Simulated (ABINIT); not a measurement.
# Beyond one shot: Ba2SrWO6 (R-3), part 2 of 3

Wanted: G0W0 and self-consistent gaps of Ba2SrWO6 (R-3), with the cost of the cycles.

ABINIT 10.8.3; PBEsol and many-body steps on it, plane waves. Known limits of the many-body steps: not at the basis limit; no spin-orbit coupling; coarse k mesh.

So far. Step 5 (evGW0, cycle 1): Against G0W0 in ABINIT (2×2×2 mesh, 194 bands, screening to 130.6 eV, Godby-Needs plasmon pole), the gap moves by +0.360 eV. This first cycle still uses the starting levels; it takes the full correction, at all points of the mesh, and its linearised value is 4.512 eV. Step 6 (evGW0, cycle 2): Against the cycle before, the gap moves by −0.137 eV.

**7. evGW0, cycle 3**

Level of this step: evGW0 on PBEsol, plane waves, norm-conserving pseudopotentials (ABINIT).

run.abi

```
acell 3*1.0 Angstrom
rprim 
  3.108866162398 1.794904715713 4.968253647208
  -3.108866162398 1.794904715713 4.968253647208
  0.000000000000 -3.589809431492 4.968253647184
ntypat 4
znucl 56 38 74 8
natom 10
typat 1 1 2 3 4 4 4 4 4 4
xred 
  0.746828000000 0.746828000000 0.746828000000
  0.253172000000 0.253172000000 0.253172000000
  0.000000000000 0.000000000000 0.000000000000
  0.500000000000 0.500000000000 0.500000000000
  0.782256000000 0.285898000000 0.660721000000
  0.714102000000 0.339279000000 0.217744000000
  0.285898000000 0.660721000000 0.782256000000
  0.660721000000 0.782256000000 0.285898000000
  0.339279000000 0.217744000000 0.714102000000
  0.217744000000 0.714102000000 0.339279000000
pp_dirpath "pseudos"
pseudos "Ba.upf, Sr.upf, W.upf, O.upf"
ecut 36
ngkpt 2 2 2
nshiftk 1
shiftk 0 0 0
kptopt 1
chksymbreak 0
istwfk *1
occopt 1
irdwfk 1
optdriver 4
nband 194
gwcalctyp 10
ecutsigx 36
symsigma 1
nkptgw 4
kptgw 
  0.0000000000 0.0000000000 0.0000000000
  0.5000000000 0.0000000000 0.0000000000
  0.5000000000 0.5000000000 0.0000000000
  0.5000000000 0.5000000000 0.5000000000
bdgw 
  23 49
  23 49
  23 49
  23 49
ecuteps 4.8
irdscr 1
ppmodel 1
irdqps 1
indata_prefix "in"
outdata_prefix "out"
tmpdata_prefix "tmp"
```

Launch:

```console
$ OMP_NUM_THREADS=1 mpirun -n 8 abinit run.abi > log
```

What it wrote:

```text
.Version 10.8.3 of ABINIT. v10.8.2 released Aug 2026.

 Symmetries : space group R-3 (#148); Bravais hR (rhombohedral)
[... echo of the input left out ...]
== DATASET  1 ==================================================================
-   mpi_nproc: 8, omp_nthreads: 1 (-1 if OMP is not activated)

--- !DatasetInfo
iteration_state: {dtset: 1, }
dimensions: {natom: 10, nkpt: 4, mband: 194, nsppol: 1, nspinor: 1, nspden: 1, mpw: 11612, }
cutoff_energies: {ecut:  36.0, pawecutdg:  -1.0, }
[...]
.  kptgw no:  2; Maximum DeltaE = (   0.011  -0.000) for band index: 21
.  kptgw no:  3; Maximum DeltaE = (   0.001   0.014) for band index: 26
.  kptgw no:  4; Maximum DeltaE = (   0.020  -0.000) for band index: 20

== END DATASET(S) ==============================================================
================================================================================

 -outvars: echo values of variables after computation  --------
           etotal      0.0000000000E+00
            nband         194
             nkpt           4
          spgroup         148
 [... the other variables as echoed above ...]

 Calculation completed.
```

Wall time 4.2 min (8 MPI ranks of Arm Neoverse V2, shared host); peak memory 6.4 GiB.

Numbers from this step:

* quasiparticle gap on the mesh: 4.739 eV
* gap of the density functional on the mesh: 2.840 eV
* k of the valence top: 0.5, 0.5, 0
* k of the conduction bottom: 0.5, 0.5, 0
* least direct quasiparticle gap on the computed points: 4.739 eV

Against the cycle before, the gap moves by +0.004 eV.

**8. Screening, 2×2×2 mesh, 194 bands, screening to 130.6 eV**

This step: RPA screening on PBEsol, plane waves, norm-conserving pseudopotentials.

Changes to run.abi since step 7:

```diff
@@ -31,22 +31,13 @@
 irdwfk 1
-optdriver 4
+optdriver 3
 nband 194
+ecuteps 4.8
+inclvkb 2
+awtr 1
+symchi 1
 gwcalctyp 10
-ecutsigx 36
-symsigma 1
-nkptgw 4
-kptgw 
-  0.0000000000 0.0000000000 0.0000000000
-  0.5000000000 0.0000000000 0.0000000000
-  0.5000000000 0.5000000000 0.0000000000
-  0.5000000000 0.5000000000 0.5000000000
-bdgw 
-  23 49
-  23 49
-  23 49
-  23 49
-ecuteps 4.8
-irdscr 1
-ppmodel 1
-irdqps 1
+mbpt_sciss 2.006 eV
+nqptdm 1
+qptdm 
+  0 0 0
 indata_prefix "in"
```

What it wrote:

```text
.Version 10.8.3 of ABINIT. v10.8.2 released Aug 2026.

 Symmetries : space group R-3 (#148); Bravais hR (rhombohedral)
[... echo of the input left out ...]
== DATASET  1 ==================================================================
-   mpi_nproc: 8, omp_nthreads: 1 (-1 if OMP is not activated)

--- !DatasetInfo
iteration_state: {dtset: 1, }
dimensions: {natom: 10, nkpt: 4, mband: 194, nsppol: 1, nspinor: 1, nspden: 1, mpw: 11612, }
cutoff_energies: {ecut:  36.0, pawecutdg:  -1.0, }
electrons: {nelect:   8.00000000E+01, charge:   0.00000000E+00, occopt:   1.00000000E+00, tsmear:   1.00000000E-02, }

 SCREENING: Calculation of the susceptibility and dielectric matrices

 Based on a program developped by R.W. Godby, V. Olevano, G. Onida, and L. Reining.
 Incorporated in ABINIT by V. Olevano, G.-M. Rignanese, and M. Torrent.
.Using double precision arithmetic ; gwpc =  8

[... cell and pseudopotentials left out ...]
--------------------------------------------------------------------------------

 ==== K-mesh for the wavefunctions ====
 Number of points in the irreducible wedge :     4
[... list of points left out ...]
 Together with  6 symmetry operations and time-reversal symmetry
 yields     8 points in the full Brillouin Zone.

 ==== Q-mesh for the screening function ====
 Number of points in the irreducible wedge :     4
[... list of points left out ...]
 Together with  6 symmetry operations and time-reversal symmetry
 yields     8 points in the full Brillouin Zone.

 setmesh: FFT mesh size selected  =    45x   45x   45
          total number of points  =        91125

 vcoul_init : cutoff-mode = AUXILIARY_FUNCTION
 q-points for optical limit:   1
     1)      0.000010    0.000020    0.000030

 Dielectric matrix will be calculated only for some
 selected q points provided by the user through the input variables
 nqptdm and qptdm

- screening: taking advantage of time-reversal symmetry
- Maximum band index for partially occupied states nbvw = 40
- Remaining bands to be divided among processors   nbcw = 154
- Number of bands treated by each node ~19

 rdqps: reading QP wavefunctions of the previous step
        looking for file in_QPS
 file not found, 1st iteration initialized with KS eigenelements

 screening : performing a first self-consistency
 update of the energies in W by a scissor operator
 applying a scissor operator of [eV] :   2.006

 Number of electrons calculated from density =   80.0000; Expected =   80.0000
 average of density, n =  0.071268
 r_s =    1.4963
 omega_plasma =   25.7515 [eV]

 calculating chi0 at frequencies [eV] :
  1    0.000000E+00    0.000000E+00
  2    0.000000E+00    2.575153E+01

--------------------------------------------------------------------------------
  q-point number  1        q = ( 0.000000, 0.000000, 0.000000) [r.l.u.]
--------------------------------------------------------------------------------
[... chi0 elements left out ...]
 For q-point:  0.000010 0.000020 0.000030
  dielectric constant =   3.8092
  dielectric constant without local fields =   4.3846

  Average fulfillment of the sum rule on Im[epsilon] for q-point    1 :     67.76  [%]
[... wings left out ...]
== END DATASET(S) ==============================================================
================================================================================

 -outvars: echo values of variables after computation  --------
           etotal      0.0000000000E+00
            nband         194
             nkpt           4
          spgroup         148
 [... the other variables as echoed above ...]

 Calculation completed.
```

Wall time 77 s (8 MPI ranks); peak memory 5.4 GiB; 9.5 min of CPU time.

Numbers from this step:

* ε∞ with local fields, on this mesh, along the program's q direction: 3.809
* the same without local fields: 4.385
* plasma frequency: 25.75 eV
* plane waves in the screening matrix: 543

This screening uses the functional's bands under a rigid shift, the mean opening of the cycle before.

**9. Screening, 2×2×2 mesh, 194 bands, screening to 130.6 eV**

This step: RPA screening on PBEsol from quasiparticle energies, plane waves, norm-conserving pseudopotentials.

Changes to run.abi since step 8:

```diff
@@ -37,7 +37,9 @@
 symchi 1
+irdqps 1
 gwcalctyp 10
-mbpt_sciss 2.006 eV
-nqptdm 1
+nqptdm 3
 qptdm 
-  0 0 0
+  0.5000000000 0.0000000000 0.0000000000
+  0.5000000000 0.5000000000 0.0000000000
+  0.5000000000 0.5000000000 0.5000000000
 indata_prefix "in"
```

mrgscr.stdin

```
2
merged
q0_SCR
out_SCR
1
```

Launch:

```console
$ OMP_NUM_THREADS=1 mpirun -n 8 abinit run.abi > log; mrgscr < mrgscr.stdin
```

What it wrote:

```text
.Version 10.8.3 of ABINIT. v10.8.2 released Aug 2026.

 Symmetries : space group R-3 (#148); Bravais hR (rhombohedral)
[... echo of the input left out ...]
== DATASET  1 ==================================================================
-   mpi_nproc: 8, omp_nthreads: 1 (-1 if OMP is not activated)

--- !DatasetInfo
iteration_state: {dtset: 1, }
dimensions: {natom: 10, nkpt: 4, mband: 194, nsppol: 1, nspinor: 1, nspden: 1, mpw: 11612, }
cutoff_energies: {ecut:  36.0, pawecutdg:  -1.0, }
[...]
q-point number  1        q = ( 0.500000, 0.000000, 0.000000) [r.l.u.]
--------------------------------------------------------------------------------
[... chi0 elements left out ...]
  Average fulfillment of the sum rule on Im[epsilon] for q-point    2 :     70.39  [%]

--------------------------------------------------------------------------------
  q-point number  2        q = ( 0.500000, 0.500000, 0.000000) [r.l.u.]
--------------------------------------------------------------------------------
[... chi0 elements left out ...]
  Average fulfillment of the sum rule on Im[epsilon] for q-point    3 :     69.41  [%]

 [... 1 further q-points ...]
```

It took 40 s on 8 MPI ranks; peak memory 3.7 GiB; 4.9 min of CPU time.

Numbers from this step:

```
plasma frequency                    : 25.75 eV
plane waves in the screening matrix : 543
```

This screening reads the quasiparticle levels of the cycle before.

**10. evGW, cycle 1**

This step: evGW on PBEsol, plane waves, norm-conserving pseudopotentials.

Changes to run.abi since step 9:

```diff
@@ -31,12 +31,10 @@
 irdwfk 1
-optdriver 3
+optdriver 4
 nband 194
-ecuteps 4.8
-inclvkb 2
-awtr 1
-symchi 1
-irdqps 1
 gwcalctyp 10
-nqptdm 3
-qptdm 
+ecutsigx 36
+symsigma 1
+nkptgw 4
+kptgw 
+  0.0000000000 0.0000000000 0.0000000000
   0.5000000000 0.0000000000 0.0000000000
@@ -44,2 +42,11 @@
   0.5000000000 0.5000000000 0.5000000000
+bdgw 
+  23 49
+  23 49
+  23 49
+  23 49
+ecuteps 4.8
+irdscr 1
+ppmodel 1
+irdqps 1
 indata_prefix "in"
```

Launch:

```console
$ OMP_NUM_THREADS=1 mpirun -n 8 abinit run.abi > log
```

What it wrote:

```text
.Version 10.8.3 of ABINIT. v10.8.2 released Aug 2026.

 Symmetries : space group R-3 (#148); Bravais hR (rhombohedral)
[... echo of the input left out ...]
== DATASET  1 ==================================================================
-   mpi_nproc: 8, omp_nthreads: 1 (-1 if OMP is not activated)

--- !DatasetInfo
iteration_state: {dtset: 1, }
dimensions: {natom: 10, nkpt: 4, mband: 194, nsppol: 1, nspinor: 1, nspden: 1, mpw: 11612, }
cutoff_energies: {ecut:  36.0, pawecutdg:  -1.0, }
[...]
.  kptgw no:  2; Maximum DeltaE = (  -0.189   0.001) for band index:  1
.  kptgw no:  3; Maximum DeltaE = (  -0.173   0.003) for band index:  4
.  kptgw no:  4; Maximum DeltaE = (  -0.184   0.003) for band index:  1

== END DATASET(S) ==============================================================
================================================================================

 -outvars: echo values of variables after computation  --------
           etotal      0.0000000000E+00
            nband         194
             nkpt           4
          spgroup         148
 [... the other variables as echoed above ...]

 Calculation completed.
```

The job ended after 4 min (8 MPI ranks; peak memory 6.4 GiB).

This step gave:

```
quasiparticle gap on the mesh                         : 5.087 eV
gap of the density functional on the mesh             : 2.840 eV
k of the valence top                                  : 0.5, 0.5, 0
k of the conduction bottom                            : 0.5, 0.5, 0
least direct quasiparticle gap on the computed points : 5.087 eV
```

Against G0W0 in ABINIT (2×2×2 mesh, 194 bands, screening to 130.6 eV, Godby-Needs plasmon pole), the gap moves by +0.575 eV.

**11. Screening, 2×2×2 mesh, 194 bands, screening to 130.6 eV**

This step: RPA screening on PBEsol, plane waves, norm-conserving pseudopotentials.

Changes to run.abi since step 10:

```diff
@@ -31,22 +31,13 @@
 irdwfk 1
-optdriver 4
+optdriver 3
 nband 194
+ecuteps 4.8
+inclvkb 2
+awtr 1
+symchi 1
 gwcalctyp 10
-ecutsigx 36
-symsigma 1
-nkptgw 4
-kptgw 
-  0.0000000000 0.0000000000 0.0000000000
-  0.5000000000 0.0000000000 0.0000000000
-  0.5000000000 0.5000000000 0.0000000000
-  0.5000000000 0.5000000000 0.5000000000
-bdgw 
-  23 49
-  23 49
-  23 49
-  23 49
-ecuteps 4.8
-irdscr 1
-ppmodel 1
-irdqps 1
+mbpt_sciss 2.354 eV
+nqptdm 1
+qptdm 
+  0 0 0
 indata_prefix "in"
```

What it wrote:

```text
.Version 10.8.3 of ABINIT. v10.8.2 released Aug 2026.

 Symmetries : space group R-3 (#148); Bravais hR (rhombohedral)
[... echo of the input left out ...]
== DATASET  1 ==================================================================
-   mpi_nproc: 8, omp_nthreads: 1 (-1 if OMP is not activated)

--- !DatasetInfo
iteration_state: {dtset: 1, }
dimensions: {natom: 10, nkpt: 4, mband: 194, nsppol: 1, nspinor: 1, nspden: 1, mpw: 11612, }
cutoff_energies: {ecut:  36.0, pawecutdg:  -1.0, }
[...]
[... chi0 elements left out ...]
 For q-point:  0.000010 0.000020 0.000030
  dielectric constant =   3.7176
  dielectric constant without local fields =   4.2610

  Average fulfillment of the sum rule on Im[epsilon] for q-point    1 :     68.63  [%]
[... wings left out ...]
== END DATASET(S) ==============================================================
================================================================================

 -outvars: echo values of variables after computation  --------
           etotal      0.0000000000E+00
            nband         194
             nkpt           4
          spgroup         148
 [... the other variables as echoed above ...]

 Calculation completed.
```

It took 92 s on 8 MPI ranks; peak memory 5.4 GiB; 11 min of CPU time.

Numbers from this step:

| Property | Result |
| --- | --- |
| ε∞ with local fields, on this mesh, along the program's q direction | 3.718 |
| the same without local fields | 4.261 |
| plasma frequency | 25.75 eV |
| plane waves in the screening matrix | 543 |

This screening uses the functional's bands under a rigid shift, the mean opening of the cycle before.

**12. Screening, 2×2×2 mesh, 194 bands, screening to 130.6 eV**

This step: RPA screening on PBEsol from quasiparticle energies, plane waves, norm-conserving pseudopotentials.

Changes to run.abi since step 11:

```diff
@@ -37,7 +37,9 @@
 symchi 1
+irdqps 1
 gwcalctyp 10
-mbpt_sciss 2.354 eV
-nqptdm 1
+nqptdm 3
 qptdm 
-  0 0 0
+  0.5000000000 0.0000000000 0.0000000000
+  0.5000000000 0.5000000000 0.0000000000
+  0.5000000000 0.5000000000 0.5000000000
 indata_prefix "in"
```

mrgscr.stdin is that of step 9.

Launch:

```console
$ OMP_NUM_THREADS=1 mpirun -n 8 abinit run.abi > log; mrgscr < mrgscr.stdin
```

What it wrote:

```text
.Version 10.8.3 of ABINIT. v10.8.2 released Aug 2026.

 Symmetries : space group R-3 (#148); Bravais hR (rhombohedral)
[... echo of the input left out ...]
== DATASET  1 ==================================================================
-   mpi_nproc: 8, omp_nthreads: 1 (-1 if OMP is not activated)

--- !DatasetInfo
iteration_state: {dtset: 1, }
dimensions: {natom: 10, nkpt: 4, mband: 194, nsppol: 1, nspinor: 1, nspden: 1, mpw: 11612, }
cutoff_energies: {ecut:  36.0, pawecutdg:  -1.0, }
[...]
q-point number  1        q = ( 0.500000, 0.000000, 0.000000) [r.l.u.]
--------------------------------------------------------------------------------
[... chi0 elements left out ...]
  Average fulfillment of the sum rule on Im[epsilon] for q-point    2 :     70.94  [%]

--------------------------------------------------------------------------------
  q-point number  2        q = ( 0.500000, 0.500000, 0.000000) [r.l.u.]
--------------------------------------------------------------------------------
[... chi0 elements left out ...]
  Average fulfillment of the sum rule on Im[epsilon] for q-point    3 :     69.92  [%]

 [... 1 further q-points ...]
```

Run time: 42 s. Hardware: 8 MPI ranks; peak memory 3.7 GiB.

Numbers from this step:

```
plasma frequency                    : 25.75 eV
plane waves in the screening matrix : 543
```

This screening reads the quasiparticle levels of the cycle before.

**13. evGW, cycle 2**

This step: evGW on PBEsol, plane waves, norm-conserving pseudopotentials.

Changes to run.abi since step 12:

```diff
@@ -31,12 +31,10 @@
 irdwfk 1
-optdriver 3
+optdriver 4
 nband 194
-ecuteps 4.8
-inclvkb 2
-awtr 1
-symchi 1
-irdqps 1
 gwcalctyp 10
-nqptdm 3
-qptdm 
+ecutsigx 36
+symsigma 1
+nkptgw 4
+kptgw 
+  0.0000000000 0.0000000000 0.0000000000
   0.5000000000 0.0000000000 0.0000000000
@@ -44,2 +42,11 @@
   0.5000000000 0.5000000000 0.5000000000
+bdgw 
+  23 49
+  23 49
+  23 49
+  23 49
+ecuteps 4.8
+irdscr 1
+ppmodel 1
+irdqps 1
 indata_prefix "in"
```

Launch:

```console
$ OMP_NUM_THREADS=1 mpirun -n 8 abinit run.abi > log
```

What it wrote:

```text
.Version 10.8.3 of ABINIT. v10.8.2 released Aug 2026.

 Symmetries : space group R-3 (#148); Bravais hR (rhombohedral)
[... echo of the input left out ...]
== DATASET  1 ==================================================================
-   mpi_nproc: 8, omp_nthreads: 1 (-1 if OMP is not activated)

--- !DatasetInfo
iteration_state: {dtset: 1, }
dimensions: {natom: 10, nkpt: 4, mband: 194, nsppol: 1, nspinor: 1, nspden: 1, mpw: 11612, }
cutoff_energies: {ecut:  36.0, pawecutdg:  -1.0, }
[...]
.  kptgw no:  2; Maximum DeltaE = (  -0.020   0.000) for band index:  6
.  kptgw no:  3; Maximum DeltaE = (  -0.021   0.002) for band index:  6
.  kptgw no:  4; Maximum DeltaE = (  -0.021   0.000) for band index:  7

== END DATASET(S) ==============================================================
================================================================================

 -outvars: echo values of variables after computation  --------
           etotal      0.0000000000E+00
            nband         194
             nkpt           4
          spgroup         148
 [... the other variables as echoed above ...]

 Calculation completed.
```

It took 4 min on 8 MPI ranks; peak memory 6.4 GiB.

Numbers from this step:

```
quasiparticle gap on the mesh                         : 5.124 eV
gap of the density functional on the mesh             : 2.840 eV
k of the valence top                                  : 0.5, 0.5, 0
k of the conduction bottom                            : 0.5, 0.5, 0
least direct quasiparticle gap on the computed points : 5.124 eV
```

Against the cycle before, the gap moves by +0.037 eV.

**14. Screening, 2×2×2 mesh, 194 bands, screening to 130.6 eV**

This step: RPA screening on PBEsol, plane waves, norm-conserving pseudopotentials.

Changes to run.abi since step 13:

```diff
@@ -31,22 +31,13 @@
 irdwfk 1
-optdriver 4
+optdriver 3
 nband 194
+ecuteps 4.8
+inclvkb 2
+awtr 1
+symchi 1
 gwcalctyp 10
-ecutsigx 36
-symsigma 1
-nkptgw 4
-kptgw 
-  0.0000000000 0.0000000000 0.0000000000
-  0.5000000000 0.0000000000 0.0000000000
-  0.5000000000 0.5000000000 0.0000000000
-  0.5000000000 0.5000000000 0.5000000000
-bdgw 
-  23 49
-  23 49
-  23 49
-  23 49
-ecuteps 4.8
-irdscr 1
-ppmodel 1
-irdqps 1
+mbpt_sciss 2.389 eV
+nqptdm 1
+qptdm 
+  0 0 0
 indata_prefix "in"
```

What it wrote:

```text
.Version 10.8.3 of ABINIT. v10.8.2 released Aug 2026.

 Symmetries : space group R-3 (#148); Bravais hR (rhombohedral)
[... echo of the input left out ...]
== DATASET  1 ==================================================================
-   mpi_nproc: 8, omp_nthreads: 1 (-1 if OMP is not activated)

--- !DatasetInfo
iteration_state: {dtset: 1, }
dimensions: {natom: 10, nkpt: 4, mband: 194, nsppol: 1, nspinor: 1, nspden: 1, mpw: 11612, }
cutoff_energies: {ecut:  36.0, pawecutdg:  -1.0, }
[...]
[... chi0 elements left out ...]
 For q-point:  0.000010 0.000020 0.000030
  dielectric constant =   3.7088
  dielectric constant without local fields =   4.2491

  Average fulfillment of the sum rule on Im[epsilon] for q-point    1 :     68.72  [%]
[... wings left out ...]
== END DATASET(S) ==============================================================
================================================================================

 -outvars: echo values of variables after computation  --------
           etotal      0.0000000000E+00
            nband         194
             nkpt           4
          spgroup         148
 [... the other variables as echoed above ...]

 Calculation completed.
```

Elapsed: 65 s, on 8 MPI ranks; peak memory 5.4 GiB.

This step gave:

```yaml
eps_infinity_with_local_fields_on_this_mesh_along_the_program_s_q_direction: 3.709
the_same_without_local_fields: 4.249
plasma_frequency: 25.75 eV
plane_waves_in_the_screening_matrix: 543
```

This screening uses the functional's bands under a rigid shift, the mean opening of the cycle before.

[end of part 2 of 3]

[Paths, hosts, dates, memory and timing lines, banners, echoed tables and standing remarks are left out of the program output.]

[Logs are printed without paths, hosts, clocks, repeated set-up lines and the standing remarks that a program may print on its own settings, such as how far it seeks lower states.]

[Runs of the session that timed out or met a known fault of the program may be left out.]

[Hosts, paths, dates, database ids (printed as entryN), source tags and the programs' standing remarks are cut or masked in the printed files.]

[G0W0 gaps are taken among the corrected bands and points alone; a level outside them can change the order at an edge.]

[Where the unnamed code stands beside ABINIT at settings called matched, ABINIT's density can come from a denser mesh and the files from another edition; pairs whose starting gaps differed by over 0.03 eV were left out, so agreement reads better than it is.]
